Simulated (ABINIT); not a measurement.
# Al2O3 (R-3): G0W0 with ABINIT, start to end, part 3 of 3

Aim: the G0W0 gap of Al2O3 (R-3) on LDA, step by step.

ABINIT 10.8.3; LDA and many-body steps on it, plane waves. Known limits of the many-body steps: not at the basis limit; coarse k mesh.

So far. Step 4 (Empty states on the mesh, 2×2×2 mesh, 179 bands): On this mesh the gap is 6.045 eV. Step 5 (Screening, 2×2×2 mesh, 163 bands, screening to 106.1 eV): Local fields lower ε∞ by 7 %. On a Γ-centred mesh this coarse the value itself is usually too large, while a short band sum pulls it down.

### 6. Self-energy, 2×2×2 mesh, 163 bands, screening to 106.1 eV

The self-energy is evaluated for the states that the input lists, and the levels follow from it, in one-shot runs by the linearised quasiparticle equation.

This step: G0W0 on LDA, plane waves, norm-conserving pseudopotentials.

The input, run.abi:

```
acell 3*1.0 Angstrom
rprim 
  2.398800013908 1.384947833785 4.462708699993
  -2.398800013908 1.384947833785 4.462708699993
  0.000000000000 -2.769895667501 4.462708700014
ntypat 2
znucl 13 8
natom 10
typat 1 1 1 1 2 2 2 2 2 2
xred 
  0.000000000000 0.000000000000 0.000000000000
  0.500000000000 0.500000000000 0.500000000000
  0.693198150000 0.693198150000 0.693198150000
  0.306801850000 0.306801850000 0.306801850000
  0.396037710000 0.107972520000 0.720361470000
  0.892027480000 0.279638530000 0.603962290000
  0.279638530000 0.603962290000 0.892027480000
  0.720361470000 0.396037710000 0.107972520000
  0.107972520000 0.720361470000 0.396037710000
  0.603962290000 0.892027480000 0.279638530000
pp_dirpath "pseudos"
pseudos "Al.upf, O.upf"
ecut 36
ngkpt 2 2 2
nshiftk 1
shiftk 0 0 0
kptopt 1
chksymbreak 0
istwfk *1
occopt 1
irdwfk 1
optdriver 4
nband 163
gwcalctyp 0
ecutsigx 36
symsigma 1
nkptgw 4
kptgw 
  0.0000000000 0.0000000000 0.0000000000
  0.5000000000 0.0000000000 0.0000000000
  0.5000000000 0.5000000000 0.0000000000
  0.5000000000 0.5000000000 0.5000000000
bdgw 
  7 28
  7 28
  7 28
  7 28
ecuteps 3.9
irdscr 1
ppmodel 1
indata_prefix "in"
outdata_prefix "out"
tmpdata_prefix "tmp"
```

Launch:

```bash
$ OMP_NUM_THREADS=1 mpirun -n 8 abinit run.abi > log
```

Numbers of over 12 decimals in the logs are rounded to 6 here.

The program printed:

```text
.Version 10.8.3 of ABINIT. v10.8.2 released Aug 2026.

 Symmetries : space group R-3 (#148); Bravais hR (rhombohedral)
[... echo of the input left out ...]
== DATASET  1 ==================================================================
-   mpi_nproc: 8, omp_nthreads: 1 (-1 if OMP is not activated)

--- !DatasetInfo
iteration_state: {dtset: 1, }
dimensions: {natom: 10, nkpt: 4, mband: 163, nsppol: 1, nspinor: 1, nspden: 1, mpw: 6226, }
cutoff_energies: {ecut:  36.0, pawecutdg:  -1.0, }
electrons: {nelect:   4.80000000E+01, charge:   0.00000000E+00, occopt:   1.00000000E+00, tsmear:   1.00000000E-02, }

 SIGMA: Calculation of the GW corrections

 Based on a program developped by R.W. Godby, V. Olevano, G. Onida, and L. Reining.
 Incorporated in ABINIT by V. Olevano, G.-M. Rignanese, and M. Torrent.
.Using double precision arithmetic ; gwpc =  8

[... cell and pseudopotentials left out ...]
--------------------------------------------------------------------------------

 ==== K-mesh for the wavefunctions ====
 Number of points in the irreducible wedge :     4
[... list of points left out ...]
 Together with  6 symmetry operations and time-reversal symmetry
 yields     8 points in the full Brillouin Zone.

 ==== Q-mesh for screening function ====
 Number of points in the irreducible wedge :     4
[... list of points left out ...]
 Together with  6 symmetry operations and time-reversal symmetry
 yields     8 points in the full Brillouin Zone.

 vcoul_init : cutoff-mode = AUXILIARY_FUNCTION
 q-points for optical limit:   1
     1)      0.000010    0.000020    0.000030
 setmesh: FFT mesh size selected  =    54x   54x   54
          total number of points  =       157464

 Number of electrons calculated from density =   48.0000; Expected =   48.0000
 average of density, n =  0.079959
 r_s =    1.4400
 omega_plasma =   27.2765 [eV]

 === KS Band Gaps ===
  >>>> For spin  1
   Minimum direct gap =   6.0449 [eV], located at k-point      :   0.0000  0.0000  0.0000
   Fundamental gap    =   6.0449 [eV], Top of valence bands at :   0.0000  0.0000  0.0000
                                       Bottom of conduction at :   0.0000  0.0000  0.0000
 SIGMA fundamental parameters:
 PLASMON POLE MODEL  1
 number of plane-waves for SigmaX                 6209
 number of plane-waves for SigmaC and W            211
 number of plane-waves for wavefunctions          6209
 number of bands                                   163
 number of independent spin polarizations            1
 number of spinorial components                      1
 number of k-points in IBZ                           4
 number of q-points in IBZ                           4
 number of symmetry operations                       6
 number of k-points in BZ                            8
 number of q-points in BZ                            8
 number of frequencies for dSigma/dE                 9
 frequency step for dSigma/dE [eV]                0.25
 number of omega for Sigma on real axis              0
 max omega for Sigma on real axis  [eV]           0.00
 zcut for avoiding poles [eV]                     0.10

 EPSILON^-1 parameters (SCR file):
 dimension of the eps^-1 matrix on file            211
 dimension of the eps^-1 matrix used               211
 number of plane-waves for wavefunctions          6209
 number of bands                                   163
 number of q-points in IBZ                           4
 number of frequencies                               2
 number of real frequencies                          1
 number of imag frequencies                          1

 matrix elements of self-energy operator (all in [eV])

 Perturbative Calculation

--- !SelfEnergy_ee
iteration_state: {dtset: 1, }
kpoint     : [   0.000,    0.000,    0.000, ]
spin       : 1
KS_gap     :    6.045
QP_gap     :    8.380
Delta_QP_KS:    2.335
data: !SigmaeeData |
     Band     E0 <VxcDFT>   SigX SigC(E0)      Z dSigC/dE  Sig(E)    E-E0       E
        7  -1.901 -15.590 -21.900   4.454   0.804  -0.244 -17.082  -1.492  -3.392
        8  -0.778 -16.202 -22.257   4.315   0.810  -0.235 -17.610  -1.409  -2.187
        9  -0.360 -16.328 -22.338   4.294   0.812  -0.232 -17.721  -1.393  -1.753
       10  -0.360 -16.328 -22.338   4.294   0.812  -0.232 -17.721  -1.393  -1.753
       11  -0.066 -15.909 -22.005   4.378   0.809  -0.236 -17.299  -1.390  -1.456
       12   0.266 -16.552 -22.562   4.353   0.811  -0.232 -17.897  -1.344  -1.079
       13   0.266 -16.552 -22.562   4.353   0.811  -0.232 -17.897  -1.344  -1.079
       14   1.666 -17.129 -22.705   4.060   0.819  -0.221 -18.371  -1.242   0.425
       15   1.942 -17.148 -22.732   4.085   0.820  -0.220 -18.377  -1.229   0.713
       16   3.371 -19.389 -24.606   4.108   0.821  -0.218 -20.300  -0.912   2.459
[...]
--- !SelfEnergy_ee
iteration_state: {dtset: 1, }
kpoint     : [   0.500,    0.000,    0.000, ]
spin       : 1
KS_gap     :    9.213
QP_gap     :   11.886
Delta_QP_KS:    2.673
data: !SigmaeeData |
     Band     E0 <VxcDFT>   SigX SigC(E0)      Z dSigC/dE  Sig(E)    E-E0       E
[...]
--- !SelfEnergy_ee
iteration_state: {dtset: 1, }
kpoint     : [   0.500,    0.500,    0.000, ]
spin       : 1
KS_gap     :    9.572
QP_gap     :   12.258
Delta_QP_KS:    2.686
data: !SigmaeeData |
     Band     E0 <VxcDFT>   SigX SigC(E0)      Z dSigC/dE  Sig(E)    E-E0       E
[...]
--- !SelfEnergy_ee
iteration_state: {dtset: 1, }
kpoint     : [   0.500,    0.500,    0.500, ]
spin       : 1
KS_gap     :    8.273
QP_gap     :   10.877
Delta_QP_KS:    2.604
data: !SigmaeeData |
     Band     E0 <VxcDFT>   SigX SigC(E0)      Z dSigC/dE  Sig(E)    E-E0       E
[...]
24   4.705 -19.930 -25.039   4.139   0.821  -0.219 -20.726  -0.796   3.909
       25  12.978 -13.873  -8.112  -3.646   0.855  -0.170 -12.064   1.808  14.786
       26  13.015 -12.795  -7.360  -3.459   0.858  -0.165 -11.098   1.696  14.711
       27  15.110 -12.091  -6.008  -3.812   0.860  -0.163 -10.138   1.952  17.063
       28  16.076 -11.955  -5.964  -3.722   0.857  -0.167 -10.011   1.944  18.020

 New Fermi energy :        3.000419E-01 Ha ,    8.164556E+00 eV

 === QP Band Gaps ===
  >>>> For spin  1
   Minimum direct gap =   8.3801 [eV], located at k-point      :   0.0000  0.0000  0.0000
   Fundamental gap    =   8.3801 [eV], Top of valence bands at :   0.0000  0.0000  0.0000
                                       Bottom of conduction at :   0.0000  0.0000  0.0000

== END DATASET(S) ==============================================================
================================================================================

 -outvars: echo values of variables after computation  --------
           etotal      0.0000000000E+00
            nband         163
             nkpt           4
          spgroup         148
 [... the other variables as echoed above ...]

 Calculation completed.
```

The job ended after 29 s (8 MPI ranks of Arm Neoverse V2, shared host; peak memory 2.4 GiB).

This step gave:

```
G0W0 gap on the mesh                         : 8.38 eV
starting gap on the mesh                     : 6.045 eV
k of the valence top                         : 0, 0, 0
k of the conduction bottom                   : 0, 0, 0
Z at the valence top                         : 0.821
Z at the conduction bottom                   : 0.859
least direct G0W0 gap on the computed points : 8.38 eV
```

The gap on the mesh goes from 6.04 eV to 8.38 eV, a correction of +2.34 eV.

Limits: finite bands, cutoff and mesh; coarse k mesh. v1 is the top filled band, c1 the lowest empty one. The levels before and after the correction (eV, zero at the valence-band top of each column):

```csv
,conduction bottom,valence top
Kohn-Sham,6.04,0.00
G0W0,8.38,0.00
```

```csv
,level,energy (eV)
Kohn-Sham,Γ v4,-0.753
Kohn-Sham,Γ v3,-0.030
Kohn-Sham,Γ v2-v1,0.000
Kohn-Sham,Γ c1,6.045
Kohn-Sham,Γ c2,8.892
Kohn-Sham,Γ c3,10.673
Kohn-Sham,Γ c4,11.541
G0W0,Γ v4,-0.855
G0W0,Γ v3,-0.036
G0W0,Γ v2-v1,0.000
G0W0,Γ c1,8.380
G0W0,Γ c2,11.409
G0W0,Γ c3,13.454
G0W0,Γ c4,14.257
```

### 7. Where the time went

Times are wall times on the hardware named with each run, good to a factor of about two.

```csv
step,time,share,memory (GiB)
ground state,53 s,31 %,0.86
bands along the symmetry lines,25 s,15 %,0.68
empty states on the mesh,36 s,21 %,0.42
screening,25 s,15 %,2.1
self-energy,29 s,18 %,2.4
```

### 8. Outcome

```
LDA gap                              : 6.02 eV, indirect (only 22 meV under the direct gap)
G0W0 gap on the mesh                 : 8.38 eV
G0W0 gap over the zone (rigid shift) : 8.36 eV
GW settings                          : 2×2×2 mesh, 163 bands, screening to 106.1 eV, Godby-Needs plasmon pole
known limits                         : not at the basis limit; coarse k mesh
```

**Reading.** G0W0 moves the gap on the mesh from 6.04 eV to 8.38 eV (+2.34 eV), with Z of 0.82 and 0.86 at the edges. The mesh misses the band edges by 0.02 eV in all; a rigid shift gives 8.36 eV for the zone. Local fields lower the RPA ε∞ on this mesh from 3.29 to 3.06; a Γ-centred mesh this coarse tends to raise both, most where the direct gap is narrow, while a short band sum lowers them. Bands and cutoff are finite, so the gap is not at the basis limit. The miss can reach some tenths of an eV and take either sign; the mesh is an error of its own. The 2×2×2 mesh is coarse for this cell, which bears on the long-range parts of exchange and screening.

[Paths, hosts, dates, memory and timing lines, banners, echoed tables and standing remarks are left out of the program output.]

[Logs are printed without paths, hosts, clocks, repeated set-up lines and the standing remarks that a program may print on its own settings, such as how far it seeks lower states.]

[Runs of the session that timed out or met a known fault of the program may be left out.]

[Hosts, paths, dates, database ids (printed as entryN), source tags and the programs' standing remarks are cut or masked in the printed files.]

[G0W0 gaps are taken among the corrected bands and points alone; a level outside them can change the order at an edge.]

[Where the unnamed code stands beside ABINIT at settings called matched, ABINIT's density can come from a denser mesh and the files from another edition; pairs whose starting gaps differed by over 0.03 eV were left out, so agreement reads better than it is.]
